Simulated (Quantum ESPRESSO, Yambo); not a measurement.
# Quasiparticle gap of MgSe (Fm-3m) in Yambo, part 3 of 3

How does a plane-wave GW calculation on MgSe (Fm-3m) run from the first input to the gap?

Quantum ESPRESSO 7.5 and Yambo 5.3.0; PBE and many-body steps on it, plane waves. Known limits of the many-body steps: not at the basis limit; exchange with frozen shells missing; coarse k mesh.

So far. Step 3 (Bands along the symmetry lines): The gap is 1.673 eV, as in the run before at this level. Step 4 (Empty states on the mesh, 4×4×4 mesh, 238 bands): On this mesh the gap is 1.673 eV.

The database entry behind the starting cell differs from later determinations by our own check (0.1 to 0.3 % short, probably kX units), so it need not match the best structure at ambient conditions.

### Step 6. Screening and self-energy, 4×4×4 mesh, 238 bands, screening to 142.9 eV

Now the one-shot GW correction: screening in the RPA, then the self-energy of the levels asked for.

This step: G0W0 on PBE with spin-orbit coupling, plane waves, norm-conserving pseudopotentials.

Input file gw4.in:

```
HF_and_locXC
gw0
dyson
ppa
em1d
rim_cut
RandQpts= 1000000
RandGvec= 1 RL
EXXRLvcs= 78 Ry
VXCRLvcs= 312 Ry
Chimod= "HARTREE"
% BndsRnXp
 1 | 238 |
%
NGsBlkXp= 10.5 Ry
% LongDrXp
 1 | 1 | 1 |
%
% GbndRnge
 1 | 238 |
%
DysSolver= "n"
ExtendOut
PPAPntXp= 27.21138 eV
% QPkrange
 1 | 1 | 23 | 30 |
 7 | 7 | 23 | 30 |
%
```

On the command line:

```console
$ OMP_NUM_THREADS=1 mpirun -n 4 yambo -F gw4.in -J gw4 -C gw4 > gw4.log
```

The log of the run:

```text
 Yambo, version 5.3.0

 [02] CORE Variables Setup
 =========================

  [... cell, symmetries and grids as in the set-up ...]

  [02.05] Energies & Occupations
  ==============================

  [X] === General ===
  [X] Electronic Temperature                        :  0.000000  0.000000 [eV K]
  [X] Bosonic    Temperature                        :  0.000000  0.000000 [eV K]
  [X] Finite Temperature mode                       : no
  [X] El. density                                   :  0.64210E+24 [cm-3]
  [X] Fermi Level                                   :  8.217943 [eV]

  [X] === Gaps and Widths ===
  [X] Conduction Band Min                           :  1.672593 [eV]
  [X] Valence Band Max                              :  0.000000 [eV]
  [X] Filled Bands                                  :  26
  [X] Empty Bands                                   :   27  238
  [X] Direct Gap                                    :  2.459782 [eV]
  [X] Direct Gap localized at k                     :  1
  [X] Indirect Gap                                  :  1.672593 [eV]
  [X] Indirect Gap between kpts                     :   1   7
  [X] Last valence band width                       :  2.676317 [eV]
  [X] 1st conduction band width                     :  3.008000 [eV]

 [03] Transferred momenta grid and indexing
 ==========================================

 IBZ Q-points                                      :   8
 BZ  Q-points                                      :   64

 K/Q-points units:
 rlu = crystal or reduced units; cc = cartesian coordinates; iku = interal k-units

 Q [1]          [rlu]:  0.000000  0.000000  0.000000
 Q [2]          [rlu]: -0.29636E-17 -0.29636E-17  0.25000
 Q [3]          [rlu]:  0.59272E-17  0.59272E-17 -0.50000
 Q [4]          [rlu]:  0.22051E-17  0.25000      0.25000
 Q [5]          [rlu]:  0.22525E-16  0.25000      0.50000
 Q [6]          [rlu]:  0.59272E-17  0.25000     -0.25000
 Q [7]          [rlu]: -0.44101E-17 -0.50000     -0.50000
 Q [8]          [rlu]:  0.250000 -0.500000 -0.250000

 [04] Coloumb potential Random Integration (RIM)
 ===============================================

  [04.01] RIM initialization
  ==========================

  * Diagonal components only detected *

  8 x (sBL volume)        :  0.113471 [a.u.]
  sBZ random points       :  1000000
  Points outside the sBZ  :   7999624
  RL volume               :  0.907767 [a.u.]
  Integrated volume       :  0.907810 [a.u.]

  [04.02] RIM integrals
  =====================

  Gamma point sphere radius             :  0.087817 [a.u.]
  Points outside the sphere             :   799635
  [Int_sBZ(q=0) 1/q^2]*(Vol_sBZ)^(-1/3) =:  7.763403
                                 should be <:  7.795600

  Summary of Coulomb integrals for non-metallic bands |Q|[au] RIM/Bare

  Q [1] 0.100000E-4 0.995870 * Q [2] 0.264123 1.064378
  Q [4] 0.304982 1.063960 * Q [6] 0.431310 1.026260
  Q [5] 0.505756 1.019161 * Q [3] 0.528245 1.016674
  Q [7] 0.609965 1.013019 * Q [8] 0.681961 1.009952

 [05] Dipoles
 ============

  [05.01] Setup: observables and procedures
  =========================================

 [06] Dynamic Dielectric Matrix (PPA)
 ====================================

 [WR./gw4//ndb.pp]---------------------------------------------------------------
  Brillouin Zone Q/K grids (IBZ/BZ)                :    8   64    8   64
  RL vectors                                       :   3839 [WF]
  Coulomb cutoff potential                         : none
  Electronic Temperature                           :  0.000000 [K]
  Bosonic    Temperature                           :  0.000000 [K]
  PPA    diel. fun.  energies                      : Perdew, Burke & Ernzerhof(X)+Perdew, Burke & Ernzerhof(C)
  wavefunctions                                    : Perdew, Burke & Ernzerhof(X)+Perdew, Burke & Ernzerhof(C)
  Global Gauge                                     : length
  X matrix size                                    :  169
  X band range                                     :    1  238
  X e/h energy range                               : -1.000000 -1.000000 [eV]
  X Time ordering                                  : R
  X Hxc Kernel                                     : HARTREE
  X Drude frequency                                :  0.000000  0.000000
  X poles                                          :  100.0000 [o/o]
  RL vectors in the sum                            :   3839
  [r,Vnl] included                                 : yes
  Field direction                                  :  0.577350E-5  0.577350E-5  0.577350E-5
  BZ energy Double Grid                            : no
  BZ energy DbGd points                            : 0
  BZ Q point size factor                           : -1.000000
  X Optical Averaged directions                    : none

 [07] Local Exchange-Correlation + Non-Local Fock
 ================================================

 [VXC] Plane waves :  25509
 [EXS] Plane waves :   3215

 QP @ state[ 1 ] K range:  1  1
 QP @ state[ 1 ] b range:  23  30
 QP @ state[ 2 ] K range:   7   7
 QP @ state[ 2 ] b range:  23  30

 [xc] Functional : Perdew, Burke & Ernzerhof(X)+Perdew, Burke & Ernzerhof(C)
 [xc] LIBXC used to calculate xc functional
  PP Number of Atomic Species                      :  2
  NLCC RL compoments                               :  25509
  PP Number of Atomic Species                      :  2
  NLCC RL compoments                               :  25509

 [xc] E_xc :  -19.71834 [Ha]
      E_xc :  -39.43668 [Ry]

  Local XC kind (lXC) : Perdew, Burke & Ernzerhof(X)+Perdew, Burke & Ernzerhof(C)
  Non-Local XC kind (nlXC) : Hartree-Fock

  Corrections @ K [1] :  [eV]
 <23|nlXC|23> = -17.37347  0.13513E-16 <23|lXC|23> = -13.79576  0.89292E-10
 <24|nlXC|24> = -17.37335  0.39047E-17 <24|lXC|24> = -13.79576 -0.20687E-10
 <25|nlXC|25> = -17.37335  0.25145E-17 <25|lXC|25> = -13.79576  0.22492E-09
 <26|nlXC|26> = -17.37331 -0.45330E-17 <26|lXC|26> = -13.79576 -0.17796E-09
 <27|nlXC|27> = -8.094343  0.10373E-17 <27|lXC|27> = -12.03181 -0.57404E-09
 <28|nlXC|28> = -8.094343 -0.29068E-17 <28|lXC|28> = -12.03181  0.34674E-11
 <29|nlXC|29> = -4.137101  0.30336E-18 <29|lXC|29> = -9.093855 -0.11643E-09
 <30|nlXC|30> = -4.137097 -0.16645E-17 <30|lXC|30> = -9.093855 -0.23689E-09

  Corrections @ K [7] :  [eV]
 <23|nlXC|23> = -16.71150 -0.42053E-17 <23|lXC|23> = -12.68500  0.66549E-10
 <24|nlXC|24> = -16.71150  0.13199E-16 <24|lXC|24> = -12.68500 -0.10553E-09
 <25|nlXC|25> = -16.46760  0.10240E-16 <25|lXC|25> = -12.56333 -0.22634E-10
 <26|nlXC|26> = -16.46760 -0.94056E-17 <26|lXC|26> = -12.56333 -0.26951E-10
 <27|nlXC|27> = -6.279399  0.43468E-17 <27|lXC|27> = -10.24985 -0.34277E-10
 <28|nlXC|28> = -6.279399  0.32411E-17 <28|lXC|28> = -10.24985 -0.42622E-09
 <29|nlXC|29> = -4.199197 -0.56568E-18 <29|lXC|29> = -8.358061 -0.46516E-09
 <30|nlXC|30> = -4.199198  0.48096E-17 <30|lXC|30> = -8.358061 -0.114020E-8

 [08] Dyson equation: Newton solver
 ==================================

  [08.01] G0W0 (W PPA)
  ====================

  [  GW  ] Bands range     :    1  238
  [GW/PPA] G damping       :  0.100000 [eV]

  QP @ state[ 1 ] K range:  1  1
  QP @ state[ 1 ] b range:  23  30
  QP @ state[ 2 ] K range:   7   7
  QP @ state[ 2 ] b range:  23  30

   Sc/G bands                                       :    1  238
   Sc/G damping                                     :  0.100000 ev
   Sc bands terminator                              : no
   Sx RL components                                 :   3215

   QP @ state[ 1 ] K range                          :  1  1
   QP @ state[ 1 ] b range                          :  23  30
   QP @ state[ 2 ] K range                          :   7   7
   QP @ state[ 2 ] b range                          :  23  30
   GF energies kind                                 : Perdew, Burke & Ernzerhof(X)+Perdew, Burke & Ernzerhof(C)
   GF WF`s kind                                     : Perdew, Burke & Ernzerhof(X)+Perdew, Burke & Ernzerhof(C)
   Xs energies kind                                 : Perdew, Burke & Ernzerhof(X)+Perdew, Burke & Ernzerhof(C)
   Xs WF`s kind                                     : Perdew, Burke & Ernzerhof(X)+Perdew, Burke & Ernzerhof(C)

 [11] Game Over & Game summary
```

Numbers from this step:

```
G0W0 gap on the points computed              : 3.485 eV
starting gap on the mesh                     : 1.673 eV
k of the valence top                         : 0, 0, 0
k of the conduction bottom                   : 0, -0.5, -0.5
least direct G0W0 gap on the computed points : 4.101 eV
Z at the valence top                         : 0.7997
Z at the conduction bottom                   : 0.8190
```

The gap on the mesh goes from 1.67 eV to 3.49 eV, a correction of +1.81 eV.

Limits: finite bands, cutoff and mesh; exchange with frozen shells missing; coarse k mesh. v1 is the top filled band, c1 the lowest empty one. Levels before and after the correction, in eV, zero at the valence-band top of each column:

```csv
,conduction bottom,valence top
Kohn-Sham,1.67,0.00
G0W0,3.49,0.00
```

```csv
,level,energy (eV)
Kohn-Sham,Γ v3-v1,0.000
Kohn-Sham,Γ c1-c2,2.460
Kohn-Sham,Γ c3,7.307
Kohn-Sham,(0 -0.5 -0.5) v3,-2.024
Kohn-Sham,(0 -0.5 -0.5) v2-v1,-1.818
Kohn-Sham,(0 -0.5 -0.5) c1-c2,1.673
Kohn-Sham,(0 -0.5 -0.5) c3,3.842
G0W0,Γ v3-v1,0.000
G0W0,Γ c1-c2,4.101
G0W0,Γ c3,9.290
G0W0,(0 -0.5 -0.5) v3,-2.017
G0W0,(0 -0.5 -0.5) v2-v1,-1.793
G0W0,(0 -0.5 -0.5) c1-c2,3.485
G0W0,(0 -0.5 -0.5) c3,5.611
```

### Step 7. Where the time went

Times are wall times on the hardware named with each run, good to a factor of about two.

```csv
step,time,memory (GiB)
ground state,18 s,0.44
bands along the symmetry lines,16 s,0.32
empty states on the mesh,32 s,0.74
```

### Step 8. Outcome

| Quantity | Value |
| --- | --- |
| PBE gap | 1.67 eV, indirect |
| G0W0 gap on the mesh | 3.49 eV |
| GW settings | 4×4×4 mesh, 238 bands, screening to 142.9 eV, Godby-Needs plasmon pole |
| known limits | not at the basis limit; exchange with frozen shells missing; coarse k mesh |

**Reading.** G0W0 moves the gap on the mesh from 1.67 eV to 3.49 eV (+1.81 eV), with Z of 0.80 and 0.82 at the edges. Only 2 of the mesh's irreducible points were corrected, so a valley elsewhere could overtake. The dearest step here is «screening and self-energy». Bands and cutoff are finite, so the gap is not at the basis limit. The miss can reach some tenths of an eV and take either sign; the mesh is an error of its own. In the G0W0 run levels were corrected at 2 k points alone, so a gap called «on the mesh» is the least over those, and an edge elsewhere would be missed. The 4×4×4 mesh is coarse for this cell, which bears on the long-range parts of exchange and screening. The norm-conserving file of at least one element keeps a d shell over frozen s and p shells of the same row. Exchange with those shells is missing from the self-energy, an error of 0.3 to 0.9 eV in cases checked, whose sign depends on which edge lies on those atoms.

[Paths, hosts, dates, memory and timing lines, banners, echoed tables and standing remarks are left out of the program output.]

[Logs are printed without paths, hosts, clocks, repeated set-up lines and the standing remarks that a program may print on its own settings, such as how far it seeks lower states.]

[Runs of the session that timed out or met a known fault of the program may be left out.]

[Hosts, paths, dates, database ids (printed as entryN), source tags and the programs' standing remarks are cut or masked in the printed files.]
